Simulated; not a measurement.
# Be2C (Fm-3m): phonons and vibrational spectra, part 2 of 2

Wanted: phonon frequencies of Be2C (Fm-3m) and what follows from them.

DFT LDA, scalar-relativistic, plane waves, PAW; PAW set soft_1.

So far. Step 4 (Relaxing to small forces for the phonons): The forces vanish by symmetry and the pressure is 0.003 GPa, within the tolerances set. The cell now holds 6.48 Å³/atom. Step 5 (Linear response at the zone centre): Before it was imposed, the acoustic sum rule was missed by 4.0e-5 eV/Å² and the charge sum rule by 3.3e-4 e. Small misses are needed for a sound result but don't prove that mesh and cutoff are converged. The relaxed cell has a = 4.268 Å (conventional setting).

The database entry behind the starting cell differs from later determinations by our own check (0.1 to 0.3 % short, probably kX units), so it need not match the best structure at ambient conditions.

**6. Response at finite wavevector (continued)**

Tetrahedra on a 28×28×28 mesh, mean over bins of 10 cm-1. Interpolated from a 4×4×4 q mesh. The phonon density of states by wavenumber; read off at these points:

| wavenumber (cm⁻¹) | phonon density of states (1/cm⁻¹/cell) |
| --- | --- |
| 5 | 0 |
| 35 | 1.0e-5 |
| 55 | 5.0e-5 |
| 85 | 1.2e-4 |
| 115 | 2.3e-4 |
| 135 | 3.3e-4 |
| 165 | 5.1e-4 |
| 195 | 7.6e-4 |
| 215 | 9.7e-4 |
| 245 | 0.00135 |
| 275 | 0.00187 |
| 295 | 0.00234 |
| 325 | 0.00328 |
| 355 | 0.00471 |
| 375 | 0.00608 |
| 405 | 0.00994 |
| 425 | 0.0224 |
| 435 | 0.0175 |
| 455 | 0.0125 |
| 475 | 0.0197 |
| 485 | 0.0124 |
| 515 | 0.00655 |
| 545 | 0.00957 |
| 565 | 0.0144 |
| 595 | 0.0102 |
| 625 | 0.0187 |
| 645 | 0.0158 |
| 665 | 0.0413 |
| 675 | 0.0317 |
| 695 | 0.0351 |
| 705 | 0.0303 |
| 725 | 0.0395 |
| 755 | 0.0241 |
| 785 | 0.0151 |
| 805 | 0.00782 |
| 835 | 8.7e-4 |
| 865 | 0.00821 |
| 885 | 0.0076 |
| 915 | 0.00715 |
| 945 | 0.00834 |
| 965 | 0.0079 |
| 995 | 1.0e-5 |

The partial phonon density of states has structure finer than the step of the table below, so its rows give means over 50 cm⁻¹, whole bins alone (the curve runs from -10 to 1030 cm⁻¹). Peaks (cm⁻¹: height): Be 421.9: 0.0174, 467.7: 0.0154, 559.3: 0.0101, 670.6: 0.0172, 729.5: 0.0252, 873.5: 0.00635; C 435.0: 0.00305, 670.6: 0.0186, 952.0: 0.00366.

Phonopy on the run's constants, 21x21x21 mesh, Gaussian sigma 7.4 cm-1. Interpolated from a 4×4×4 q mesh. The partial phonon density of states by wavenumber; means over each step; values in 1/cm⁻¹/cell:

| wavenumber (cm⁻¹) | Be | C |
| --- | --- | --- |
| 50 | 3.3e-5 | 2.3e-5 |
| 100 | 1.2e-4 | 7.7e-5 |
| 150 | 2.5e-4 | 1.6e-4 |
| 200 | 5.0e-4 | 3.0e-4 |
| 250 | 9.5e-4 | 5.3e-4 |
| 300 | 0.00172 | 8.5e-4 |
| 350 | 0.00320 | 0.00129 |
| 400 | 0.00932 | 0.00200 |
| 450 | 0.0136 | 0.00269 |
| 500 | 0.00825 | 0.00149 |
| 550 | 0.00826 | 0.00180 |
| 600 | 0.00945 | 0.00333 |
| 650 | 0.0127 | 0.0108 |
| 700 | 0.0165 | 0.0141 |
| 750 | 0.0167 | 0.00955 |
| 800 | 0.00503 | 0.00433 |
| 850 | 0.00314 | 9.8e-4 |
| 900 | 0.00508 | 0.00232 |
| 950 | 0.00459 | 0.00304 |
| 1000 | 6.5e-4 | 3.3e-4 |

Harmonic thermodynamic functions per atom, from the density of states. Interpolated from a 4×4×4 q mesh. Thermodynamic functions, by row:

| T (K) | F_vib (meV/atom) | S (J/mol-atom/K) | C_V (J/mol-atom/K) |
| --- | --- | --- | --- |
| 0 | 119 | 0 | 0 |
| 50 | 119 | 0.018 | 0.062 |
| 100 | 119 | 0.23 | 0.862 |
| 200 | 117.9 | 2.303 | 6.338 |
| 300 | 113.6 | 6.049 | 12.26 |
| 400 | 105.2 | 10.17 | 16.28 |
| 500 | 92.59 | 14.1 | 18.81 |
| 600 | 76.09 | 17.68 | 20.43 |
| 700 | 56.06 | 20.91 | 21.5 |
| 800 | 32.85 | 23.84 | 22.24 |
| 900 | 6.75 | 26.49 | 22.77 |
| 1000 | -21.98 | 28.91 | 23.16 |

Harmonic mean-square displacement, third of the trace. Interpolated from a 4×4×4 q mesh. Mean square displacements, by row:

| T (K) | Be1 U_eq (Å²) | Be2 U_eq (Å²) | C3 U_eq (Å²) |
| --- | --- | --- | --- |
| 0 | 0.00329 | 0.00329 | 0.00227 |
| 100 | 0.00334 | 0.00334 | 0.00231 |
| 300 | 0.0041 | 0.0041 | 0.00279 |
| 600 | 0.0063 | 0.0063 | 0.00419 |

Symmetry leaves 8 wavevectors to solve. The lowest mode among them, the acoustic zeros apart, lies at q = (0, 0, 0.25) and is real, 305 cm⁻¹.

**7. Another isotope**

An isotope changes the mass and not the force constants, so no new electronic calculation is needed; the shifts show which modes move this element.

The same force constants with the mass of C changed from 12.011 to 13.003 u (phonopy, no LO-TO term). Both lists are sorted by frequency; levels can cross, so a row need not hold one and the same mode. Modes under 3 cm⁻¹ are left out. Isotope shifts, by row:

| q | rank | natural mass (cm⁻¹) | changed mass (cm⁻¹) |
| --- | --- | --- | --- |
| 0 0 0 | 4 | 675 | 659.3 |
| 0 0 0 | 5 | 675 | 659.3 |
| 0 0 0 | 6 | 675 | 659.3 |
| 0 0 0 | 7 | 722.3 | 722.3 |
| 0 0 0 | 8 | 722.3 | 722.3 |
| 0 0 0 | 9 | 722.3 | 722.3 |
| 0 0 0.25 | 1 | 304.6 | 299.5 |
| 0 0 0.25 | 2 | 304.6 | 299.5 |
| 0 0 0.25 | 3 | 449.1 | 442.5 |
| 0 0 0.25 | 4 | 671.9 | 664.5 |
| 0 0 0.25 | 5 | 671.9 | 664.5 |
| 0 0 0.25 | 6 | 694.1 | 686.1 |
| 0 0 0.25 | 7 | 694.1 | 686.1 |
| 0 0 0.25 | 8 | 722.2 | 719.4 |
| 0 0 0.25 | 9 | 946.8 | 927.1 |
| 0 0 -0.5 | 1 | 431.8 | 423.1 |
| 0 0 -0.5 | 2 | 431.8 | 423.1 |
| 0 0 -0.5 | 3 | 627.4 | 627.4 |
| 0 0 -0.5 | 4 | 627.4 | 627.4 |
| 0 0 -0.5 | 5 | 652.8 | 650.7 |
| 0 0 -0.5 | 6 | 701.6 | 688.2 |
| 0 0 -0.5 | 7 | 701.6 | 688.2 |
| 0 0 -0.5 | 8 | 817.5 | 792 |
| 0 0 -0.5 | 9 | 821.5 | 817.5 |
| 0 0.25 0.25 | 1 | 305.8 | 302.7 |
| 0 0.25 0.25 | 2 | 305.8 | 302.7 |
| 0 0.25 0.25 | 3 | 549.8 | 537.8 |
| 0 0.25 0.25 | 4 | 601.4 | 601.4 |
| 0 0.25 0.25 | 5 | 670.9 | 653.1 |
| 0 0.25 0.25 | 6 | 670.9 | 653.1 |
| 0 0.25 0.25 | 7 | 731.7 | 729.8 |
| 0 0.25 0.25 | 8 | 731.7 | 729.8 |
| 0 0.25 0.25 | 9 | 984.5 | 967.4 |

A mode of this element alone would shift by -3.89 %. The highest zone-centre frequency without the field goes from 722.3 to 722.3 cm⁻¹ (+0.0 %). The product of the frequency ratios over all optical modes at Γ is 0.932; the product rule, (m/m′)^(3k/2) (M′/M)^(3/2) with k = 1 such atoms and M the mass of the cell, gives 0.932.

**8. Outcome**

| Property | Result |
| --- | --- |
| space group after relaxation (within 0.01 Å) | Fm-3m |
| volume per atom | 6.48 Å³ |
| gap on the k-mesh | 1.21 eV |
| highest optical mode at the zone centre (no LO-TO term) | 722 cm⁻¹ |
| top of the zone-centre spectrum with the field | 965 cm⁻¹ |
| lowest optical zone-centre mode | 675 cm⁻¹ |
| mean high-frequency dielectric constant | 6.84 |
| mean static dielectric constant | 14.0 |
| largest Born charge (third of the trace) | -3.04 e |
| lowest mode on the q mesh (acoustic modes at Γ apart) | 305 cm⁻¹ |
| highest frequency on the path or at a solved wavevector | 990 cm⁻¹ |
| zero-point energy per atom | 119 meV |
| heat capacity at 300 K | 12.3 J/(mol atoms K) |
| vibrational entropy at 300 K | 6.05 J/(mol atoms K) |
| Debye temperature (second moment) | 1228 K |
| imaginary modes on the 4×4×4 q mesh | none |

In words: The structure is a minimum as far as tested: no mode is imaginary at the 8 irreducible wavevectors of the 4×4×4 mesh, and the softest away from the acoustic zeros lies at 305 cm⁻¹. Without the field, the optical modes at Γ span 675 to 722 cm⁻¹. The highest mode in this list at Γ, 722.3 cm⁻¹, is mostly motion of Be (100 % of the kinetic energy). With the macroscopic field of the longitudinal modes the top of the zone-centre spectrum lies at 965 cm⁻¹, against 722 cm⁻¹ without it. Lattice motion raises the mean dielectric constant from 6.837 to 13.96. The strongest infrared line is at 675 cm⁻¹. Averaged over orientations, the strongest Raman line at 532 nm and 300 K is at 722 cm⁻¹. The tensors are the static, non-resonant ones, while 532 nm light (2.33 eV) lies above the computed gap. The program warns that the interpolation holds no quadrupole term, so branches close to Γ can be off in this crystal. The PAW files were made for PBE and serve the other functionals too. These are harmonic frequencies at zero temperature: anharmonic shifts, linewidths and thermal expansion are left out.

Wall times in the study that this comes from, which may hold more runs than are used here (LDA, Be2C, 3 atoms, cutoff 420 eV), all on 4 threads of Intel Xeon Platinum 8488C (Sapphire Rapids), shared host:

| run | k-mesh | q-mesh | wall time |
| --- | --- | --- | --- |
| SCF | 8×8×8 | – | 0.29 s |
| cell relaxation | 8×8×8 | – | 0.73 s |
| cell relaxation | 10×10×10 | – | 0.97 s |
| cell relaxation | 12×12×12 | – | 0.68 s |
| DFPT phonons and Raman tensors | 12×12×12 | – | 22 s |
| DFPT phonons | 12×12×12 | 4×4×4 | 43 s |

[Hosts, paths, dates, database ids (printed as entryN), source tags and the programs' standing remarks are cut or masked in the printed files.]
